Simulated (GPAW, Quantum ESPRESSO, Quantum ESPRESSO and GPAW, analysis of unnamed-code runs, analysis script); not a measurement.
# Do two programs agree on V_O in Li2O (Fm-3m)? (Quantum ESPRESSO and GPAW)

Aim: the levels of V_O in Li2O (Fm-3m) from two independent programs, on the same model: a cell of 81 host atoms with 1 O taken out. One script applies the same correction to both.

Calculated with Quantum ESPRESSO and GPAW; two programs on one cell.

## (1) Starting point

The cell holds 80 atoms: 54 Li and 26 O. Its edges and angles: a = 9.719 Å, b = 9.719 Å, c = 9.719 Å, α = 60.0°, β = 60.0°, γ = 60.0°. It derives from Li2O (space group Fm-3m). Nearest the centre at fractional (0.667, 0.333, 0.667): Li31 at 1.98 Å, Li44 at 1.98 Å, Li68 at 1.98 Å, Li34 at 1.98 Å, Li62 at 1.98 Å, Li58 at 1.98 Å, Li40 at 1.98 Å, Li71 at 1.98 Å.

As a file:

```
CELL_PARAMETERS angstrom
0.00000 6.87259 6.87259
6.87259 0.00000 6.87259
6.87259 6.87259 0.00000
ATOMIC_POSITIONS crystal
Li 0.25000 0.25000 0.25000
Li 0.08333 0.08333 0.08333
O 0.00000 0.00000 0.00000
Li 0.25000 0.25000 0.58333
Li 0.08333 0.08333 0.41667
O 0.00000 0.00000 0.33333
Li 0.25000 0.25000 0.91667
Li 0.08333 0.08333 0.75000
O 0.00000 0.00000 0.66667
Li 0.25000 0.58333 0.25000
Li 0.08333 0.41667 0.08333
O 0.00000 0.33333 0.00000
Li 0.25000 0.58333 0.58333
Li 0.08333 0.41667 0.41667
O 0.00000 0.33333 0.33333
Li 0.25000 0.58333 0.91667
Li 0.08333 0.41667 0.75000
O 0.00000 0.33333 0.66667
Li 0.25000 0.91667 0.25000
Li 0.08333 0.75000 0.08333
O 0.00000 0.66667 0.00000
Li 0.25000 0.91667 0.58333
Li 0.08333 0.75000 0.41667
O 0.00000 0.66667 0.33333
Li 0.25000 0.91667 0.91667
Li 0.08333 0.75000 0.75000
O 0.00000 0.66667 0.66667
Li 0.58333 0.25000 0.25000
Li 0.41667 0.08333 0.08333
O 0.33333 0.00000 0.00000
Li 0.58333 0.25000 0.58333
Li 0.41667 0.08333 0.41667
O 0.33333 0.00000 0.33333
Li 0.58333 0.25000 0.91667
Li 0.41667 0.08333 0.75000
O 0.33333 0.00000 0.66667
Li 0.58333 0.58333 0.25000
Li 0.41667 0.41667 0.08333
O 0.33333 0.33333 0.00000
Li 0.58333 0.58333 0.58333
Li 0.41667 0.41667 0.41667
O 0.33333 0.33333 0.33333
Li 0.58333 0.58333 0.91667
Li 0.41667 0.41667 0.75000
O 0.33333 0.33333 0.66667
Li 0.58333 0.91667 0.25000
Li 0.41667 0.75000 0.08333
O 0.33333 0.66667 0.00000
Li 0.58333 0.91667 0.58333
Li 0.41667 0.75000 0.41667
O 0.33333 0.66667 0.33333
Li 0.58333 0.91667 0.91667
Li 0.41667 0.75000 0.75000
O 0.33333 0.66667 0.66667
Li 0.91667 0.25000 0.25000
Li 0.75000 0.08333 0.08333
O 0.66667 0.00000 0.00000
Li 0.91667 0.25000 0.58333
Li 0.75000 0.08333 0.41667
O 0.66667 0.00000 0.33333
Li 0.91667 0.25000 0.91667
Li 0.75000 0.08333 0.75000
O 0.66667 0.00000 0.66667
Li 0.91667 0.58333 0.25000
Li 0.75000 0.41667 0.08333
O 0.66667 0.33333 0.00000
Li 0.91667 0.58333 0.58333
Li 0.75000 0.41667 0.41667
O 0.66667 0.33333 0.33333
Li 0.91667 0.58333 0.91667
Li 0.75000 0.41667 0.75000
Li 0.91667 0.91667 0.25000
Li 0.75000 0.75000 0.08333
O 0.66667 0.66667 0.00000
Li 0.91667 0.91667 0.58333
Li 0.75000 0.75000 0.41667
O 0.66667 0.66667 0.33333
Li 0.91667 0.91667 0.91667
Li 0.75000 0.75000 0.75000
O 0.66667 0.66667 0.66667
```

Screening for the image-charge correction: ε∞ = 2.94, ε0 = 7.43, from a response run on this crystal (DFPT, PBEsol, ph.x of Quantum ESPRESSO) at that run's own cell.

The cell's shortest repeat is 9.7 Å.

## (2) Quantum ESPRESSO: the charge states

Each charge needs its own total energy at its own relaxed structure. The first state starts from small random displacements of the atoms near the defect, and the others from the structure of a charge already relaxed. A uniform background keeps charged cells neutral.

Method: Quantum ESPRESSO plane-wave DFT, PBEsol, GBRV 1.5 PBEsol potentials. One state in full; the table below says how the others differ.

pw.in

```
&CONTROL
  calculation = 'relax'
  prefix = 'pwscf'
  outdir = './tmp'
  pseudo_dir = './pseudo'
  tprnfor = .true.
  disk_io = 'low'
  nstep = 70
  forc_conv_thr = 0.00078
  etot_conv_thr = 0.0001
/
&SYSTEM
  ibrav = 0
  nat = 80
  ntyp = 2
  ecutwfc = 40
  ecutrho = 324
  nbnd = 162
  occupations = 'fixed'
  tot_charge = 2
  nosym = .true.
/
&ELECTRONS
  conv_thr = 8d-08
  electron_maxstep = 100
  mixing_beta = 0.5
/
&IONS
  ion_dynamics = 'bfgs'
/
ATOMIC_SPECIES
Li     6.9400 li_pbesol_v1.4.uspp.F.UPF
O     15.9990 o_pbesol_v1.2.uspp.F.UPF
CELL_PARAMETERS angstrom
   0.0000000000    6.8725859232    6.8725859232
   6.8725859232    0.0000000000    6.8725859232
   6.8725859232    6.8725859232    0.0000000000
ATOMIC_POSITIONS crystal
Li     0.2500000000    0.2500000000    0.2500000000
Li     0.0833333333    0.0833333333    0.0833333333
[... 28 atom lines left out ...]
Li     0.5810812640    0.2507230988    0.5889023042
[... 2 atom lines left out ...]
Li     0.5837239652    0.2554778749    0.9153982967
[... 5 atom lines left out ...]
Li     0.5799018582    0.5795164591    0.5873555612
[... 3 atom lines left out ...]
Li     0.4182070366    0.4214438477    0.7488135080
O      0.3394774436    0.3322481299    0.6649136475
[... 12 atom lines left out ...]
Li     0.9115721508    0.2496400089    0.5836141385
[... 3 atom lines left out ...]
Li     0.7441292400    0.0844598424    0.7540956282
O      0.6662095032    0.0020256127    0.6707500701
[... 2 atom lines left out ...]
O      0.6642214522    0.3367671982   -0.0046578880
[... 1 atom line left out ...]
Li     0.7469679171    0.4227631290    0.4141664542
[... 2 atom lines left out ...]
Li     0.7481135813    0.4165285681    0.7558755263
[... 8 atom lines left out ...]
O      0.6626355181    0.6645504011    0.6671610679
K_POINTS crystal
1
0.25 0.25 0.25 1.0
```

pp_potential.in

```
&INPUTPP
  prefix = 'pwscf'
  outdir = './tmp'
  filplot = 'potential.dat'
  plot_num = 11
/
&PLOT
  nfile = 1
  filepp(1) = 'potential.dat'
  iflag = 3
  output_format = 6
  fileout = 'potential.cube'
/
```

Run with:

```sh
> OMP_NUM_THREADS=1 mpirun -n 4 pw.x -in pw.in > pw.out
> OMP_NUM_THREADS=1 mpirun -n 4 pp.x -in pp_potential.in > pp_potential.out
```

Log:

```text
[shortened: banners, details of potentials and solvers, and blank lines are left out]
     one sub-group per band group will be used
     scalapack distributed-memory algorithm (size of sub-group:  2*  2 procs)
     bravais-lattice index     =            0
     lattice parameter (alat)  =      18.3668  a.u.
     unit-cell volume          =    4381.1400 (a.u.)^3
     number of atoms/cell      =           80
     number of atomic types    =            2
     number of electrons       =       316.00
     number of Kohn-Sham states=          162
     kinetic-energy cutoff     =      40.0000  Ry
     charge density cutoff     =     324.0000  Ry
     scf convergence threshold =      8.0E-08
     mixing beta               =       0.5000
     number of iterations used =            8  plain     mixing
     energy convergence thresh.=      1.0E-04
     force convergence thresh. =      7.8E-04
     Exchange-correlation= SLA  PW   PSX  PSC
                           (   1   4  10   8   0   0   0)
[...]
total energy              =   -1621.47231787 Ry
     estimated scf accuracy    <          3.7E-09 Ry
     iteration #  6     ecut=    40.00 Ry     beta= 0.50
[...]
k = 0.1768 0.1768 0.1768 ( 18717 PWs)   bands (ev):
   -39.6407 -39.6223 -39.6191 -39.6150 -39.5995 -39.5971 -39.5942 -39.5783
[...]
highest occupied, lowest unoccupied level (ev):     2.7165    5.4142
!    total energy              =   -1621.47231787 Ry
     estimated scf accuracy    <          6.6E-10 Ry
[...]
convergence has been achieved in   6 iterations
     Forces acting on atoms (cartesian axes, Ry/au):
     atom    1 type  1   force =    -0.00005907   -0.00016044    0.00004898
[...]
Total force =     0.003398     Total SCF correction =     0.000036
[...]
bfgs converged in  14 scf cycles and  13 bfgs steps
[...]
End of BFGS Geometry Optimization
     Final energy             =   -1621.4723178720 Ry
[...]
ATOMIC_POSITIONS (crystal)
Li               0.2507225594        0.2492862294        0.2507089883
[...]
JOB DONE.
```

It took 15 min on 4 MPI ranks of Arm Neoverse V1, shared host; peak memory 2.1 GiB; 58 min of CPU time.

The runs, on 4 MPI ranks of Arm Neoverse V1, shared host:

```tsv
charge	moment held (μB)	k-points	occupations	outcome	force calls	largest force component (eV/Å)	time
+2	no spin	one point at (¼, ¼, ¼)	fixed	converged	14	0.017	15 min
0	no spin	one point at (¼, ¼, ¼)	fixed	converged	14	0.017	14 min
−1	1	one point at (¼, ¼, ¼)	fixed	converged	13	0.020	26 min
+1	1	one point at (¼, ¼, ¼)	fixed	converged	10	0.019	21 min
```

## (3) GPAW: the charge states

Each charge needs its own total energy at its own relaxed structure. GPAW starts from the structures that Quantum ESPRESSO relaxed in the same cell. A uniform background keeps charged cells neutral.

Method: GPAW plane-wave PAW DFT, PBEsol. One state in full; the table below says how the others differ.

run.py

```python
import numpy as np
from ase.io import read, write
from ase.parallel import parprint, world
from gpaw import GPAW, PW
from gpaw import setup_paths
from ase.optimize import BFGS

setup_paths.insert(0, '.')
atoms = read('POSCAR')
calc = GPAW(mode=PW(550),
            xc='PBEsol',
            kpts=[[0.25, 0.25, 0.25]],
            charge=2,
            occupations={'name': 'fermi-dirac', 'width': 0.001},
            nbands=112,
            convergence={'density': 1e-05, 'forces': 0.001},
            maxiter=150,
            symmetry='off',
            txt='gpaw.txt')
atoms.calc = calc
opt = BFGS(atoms, trajectory='relax.traj', logfile='-')
done = opt.run(fmax=0.02, steps=80)
parprint('Converged:', done)
energy = atoms.get_potential_energy()
forces = atoms.get_forces()
parprint(f'Energy: {energy:.6f} eV, largest force {np.linalg.norm(forces, axis=1).max():.4f} eV/A')
calc.write('gs.gpw')
write('final.xyz', atoms)
for s in range(calc.get_number_of_spins()):
    parprint('Levels (eV), spin', s, calc.get_eigenvalues(kpt=0, spin=s)[-16:].round(3))
field = calc.get_electrostatic_potential()
if world.rank == 0:
    np.save('potential.npy', field)
field = calc.get_pseudo_density()
if world.rank == 0:
    np.save('density.npy', field)
```

POSCAR

```
Li O  Li O  Li O  Li O  Li O  Li O  Li O  Li O  Li O  Li O  Li O  Li O  Li O  Li O  Li O  Li O  Li O  Li O  Li O  Li O  Li O  Li O  Li O  Li O  Li O  Li O 
 1.0000000000000000
     0.0000000000000000    6.8725859230957198    6.8725859230957198
     6.8725859230957198    0.0000000000000000    6.8725859230957198
     6.8725859230957198    6.8725859230957198    0.0000000000000000
 Li  O   Li  O   Li  O   Li  O   Li  O   Li  O   Li  O   Li  O   Li  O   Li  O   Li  O   Li  O   Li  O   Li  O   Li  O   Li  O   Li  O   Li  O   Li  O   Li  O   Li  O   Li  O   Li  O   Li  O   Li  O   Li  O  
   2   1   2   1   2   1   2   1   2   1   2   1   2   1   2   1   2   1   2   1   2   1   2   1   2   1   2   1   2   1   2   1   2   1   2   1   2   1   2   1   2   1   2   1   2   1   4   1   2   1   2   1
Direct
  0.2507225593637930  0.2492862294399304  0.2507089883142378
  0.0847845236678663  0.0798355918199296  0.0848108928727643
[... 12 atom lines left out ...]
 -0.0018278730554058  0.3333866681696487  0.3352348461192139
[... 15 atom lines left out ...]
  0.5700408167259479  0.2368438300286461  0.5701963602132951
[... 2 atom lines left out ...]
  0.5698994143978920  0.2367892776644448  0.9572130996439937
[... 5 atom lines left out ...]
  0.5697413644259693  0.6236432381074808  0.5698123281598675
[... 3 atom lines left out ...]
  0.3760035749050190  0.4308211918114328  0.7638624045404149
  0.3355131775508217  0.3334554261209227  0.6667407536553853
[... 12 atom lines left out ...]
  0.9561880103002333  0.2366570767142992  0.5700363777846976
[... 3 atom lines left out ...]
  0.7635087574280565  0.0427696040890219  0.7641620058427773
  0.6666783846554885  0.0020463774254053  0.6668485597164844
[... 4 atom lines left out ...]
  0.7636037732280715  0.4308680332358903  0.3757055556893487
  0.6666767349956403  0.3335068131649479  0.3353427887855120
[... 1 atom line left out ...]
  0.7638048329682871  0.4304059109020748  0.7640497588682148
[... 8 atom lines left out ...]
  0.6666990892966138  0.6647832859767058  0.6668104495255721
```

Run with:

```sh
> gpaw-setup -f PBEsol Li O
> OMP_NUM_THREADS=1 mpirun -n 4 gpaw python run.py > stdout
```

Log:

```text
[shortened: banners, details of potentials and solvers, and blank lines are left out]
Input parameters:
  mode=PW(ecut=550.0),
  charge=2,
  convergence={'density': 1e-05, 'forces': 0.001},
  kpts=KPoints(kpts=array([[0.25, 0.25, 0.25]])),
  maxiter=150,
  nbands=112,
  occupations=Occupations(name='fermi-dirac', width=0.001),
  symmetry=Symmetry(point_group=False, time_reversal=False),
  xc=XC(name='PBEsol')
Atoms  # Å, Bohr magnetons
|    | symbol |         x |         y |         z |    initial magnetic moments |
|  0 |     Li |  3.436260 |  3.446131 |  3.436353 | ( 0.0000,  0.0000,  0.0000) |
[...]
Unit cell  # Å
| periodic |        x |        y |        z |  lengths |    angles |
|      yes | 0.000000 | 6.872586 | 6.872586 | 9.719304 | 60.000000 |
|      yes | 6.872586 | 0.000000 | 6.872586 | 9.719304 | 60.000000 |
|      yes | 6.872586 | 6.872586 | 0.000000 | 9.719304 | 60.000000 |
Number of symmetries: 1
[...]
Fermi level: 2.479
[...]
| band index |      eig [eV] | occ [0-2] |
|          0 |       -14.124 |     2.000 |
[...]
Gap: 2.699 eV
[...]
Forces  # eV/Ang
|        x |        y |        z |
| -0.00137 | -0.00428 |  0.00131 |  # Li   0
[...]
SCF iterations
|iter     | |      energy | eigst |  dens |force |
[...]
Converged in 8 steps
[...]
Energy contributions relative to reference atoms: (reference = -63739.077498)
Energy contributions:
  Kinetic:         410.401983
  Coulomb:        -382.917091
  Zero:              3.185898
  External:          0.000000
  Xc:             -423.430273
  Entropy:          -0.000000
[...]
Free energy:    -392.759482
  Extrapolated:   -392.759482
[...]
Fermi level: 2.479
[...]
| band index |      eig [eV] | occ [0-2] |
|          0 |       -14.127 |     2.000 |
[...]
Gap: 2.670 eV
[...]
Forces  # eV/Ang
|        x |        y |        z |
|  0.00067 |  0.00218 | -0.00075 |  # Li   0
[key lines of the parts left out:]
dipole moment: (14.576501, -96.804561, 14.404562)  # |e|*Ang
```

The runs, on 4 MPI ranks of Arm Neoverse V1, shared host:

```tsv
charge	moment held (μB)	k-points	occupations	outcome	force calls	largest force component (eV/Å)
+2	no spin	one point at (¼, ¼, ¼)	0.001 eV wide	converged	3	0.010
0	no spin	one point at (¼, ¼, ¼)	0.001 eV wide	converged	1	0.015
−1	1	one point at (¼, ¼, ¼)	0.001 eV wide	converged	3	0.0092
+1	1	one point at (¼, ¼, ¼)	0.001 eV wide	converged	2	0.014
```

## (4) Corrections

A charged cell interacts with its periodic copies and the background. The energy of a point charge, screened by the host's static dielectric constant, removes the leading part. The potential at far atoms (Gaussian weight of 0.7 Å), less the host's and less the model's, gives a shift, which enters times the charge. Each program has its own host run, band edges and elemental references.

Quantum ESPRESSO, by state, in eV:

```tsv
charge	moment (μB)	energy over the host, electrons at the valence top	point-charge term	shift at far sites	its spread	correction
+2	0	438.406	1.294	-0.211	0.081	0.872
0	0	443.055	0.000	-0.141	0.024	0.000
−1	1	448.258	0.323	-0.056	0.026	0.379
+1	1	440.353	0.323	-0.156	0.044	0.168
```

GPAW, by state, in eV:

```tsv
charge	moment (μB)	energy over the host, electrons at the valence top	point-charge term	shift at far sites	its spread	correction
+2	0	7.142	1.294	-0.184	0.081	0.925
0	0	11.775	0.000	-0.123	0.023	0.000
−1	1	16.979	0.323	-0.038	0.025	0.361
+1	1	9.072	0.323	-0.137	0.045	0.186
```

## (5) Side by side

Gap and levels in eV, each from its own valence top; in brackets without the correction:

```tsv
program	gap	(+2/+1)	(+1/0)	(0/−1)
Quantum ESPRESSO	4.891	1.243 (1.948)	2.535 (2.702)	5.582 (5.203)
GPAW	4.871	1.191 (1.931)	2.517 (2.703)	5.565 (5.204)
```

Formation energies in eV, Fermi level at the valence top, the exchanged atoms taken from or given to their elements:

```tsv
charge	Quantum ESPRESSO	GPAW	difference
+2	2.828	2.837	0.009
+1	4.071	4.028	-0.043
0	6.606	6.545	-0.061
−1	12.188	12.110	-0.078
```

## (6) Outcome

| Quantity | Value |
| --- | --- |
| difference in the gap | 0.020 eV |
| largest difference in a level | 0.052 eV |
| largest difference in a formation energy | 0.078 eV |

The corrected levels differ by at most 0.052 eV, at (+2/+1), the gaps by 0.020 eV and the formation energies by 0.078 eV. Quantum ESPRESSO gives (+2/+1) at 1.24 and (+1/0) at 2.53 eV above the valence top, in a gap of 4.89 eV (charges −1 to +2 were run). GPAW gives (+2/+1) at 1.19 and (+1/0) at 2.52 eV above the valence top, in a gap of 4.87 eV (charges −1 to +2 were run). From the first structures the second relaxations gained at most 0.001 eV. The remarks that follow take the numbers of Quantum ESPRESSO. Of the steps between neighbouring charges, (0/−1) (5.58 eV) lies outside the gap. Where such a step puts a carrier into a host band, it costs more at these k-points than at the band edge (no band-filling term is applied), and its value means little; where the carrier stays bound, the too small gap or a large relaxation puts the step outside. At charge −1 the highest filled level, taken at these k-points, reaches the height of the host's conduction bottom or passes it, so a bound state there is at best a resonance with the band. The potential shift scatters over the far sites; times the charge that is up to 0.16 eV, a measure of how far the corrections hold. Under Li-rich conditions the lowest formation energy of the charges run is negative for Fermi levels from 0.00 to 1.57 eV. The elemental reference is the O2 molecule, taken at 0 K, with no correction of the binding and no zero-point energy. Core time for the states listed: 5 h with Quantum ESPRESSO, the first from displaced ideal sites and the others chained to it, on shared hosts. Agreement tests the programs, not the model: both share the functional, the cell, the sampling and the correction. Limits: one k-point off the zone centre stands for the whole zone; PBEsol makes the gap too small and tends to spread out bound carriers.

[Logs are printed without paths, hosts, clocks, repeated set-up lines and the standing remarks that a program may print on its own settings, such as how far it seeks lower states.]

[Hosts, paths, dates, database ids (printed as entryN), source tags and the programs' standing remarks are cut or masked in the printed files.]

[Where a table of states has a column of steps, it counts the stored structures, which are thinned; the runs took as many ionic steps or more.]

[For some hosts the program warned that the k-mesh of the response run may be too coarse for force constants and the static dielectric constant; such warnings are not shown here.]

[This study's Quantum ESPRESSO runs used version 7.5.]
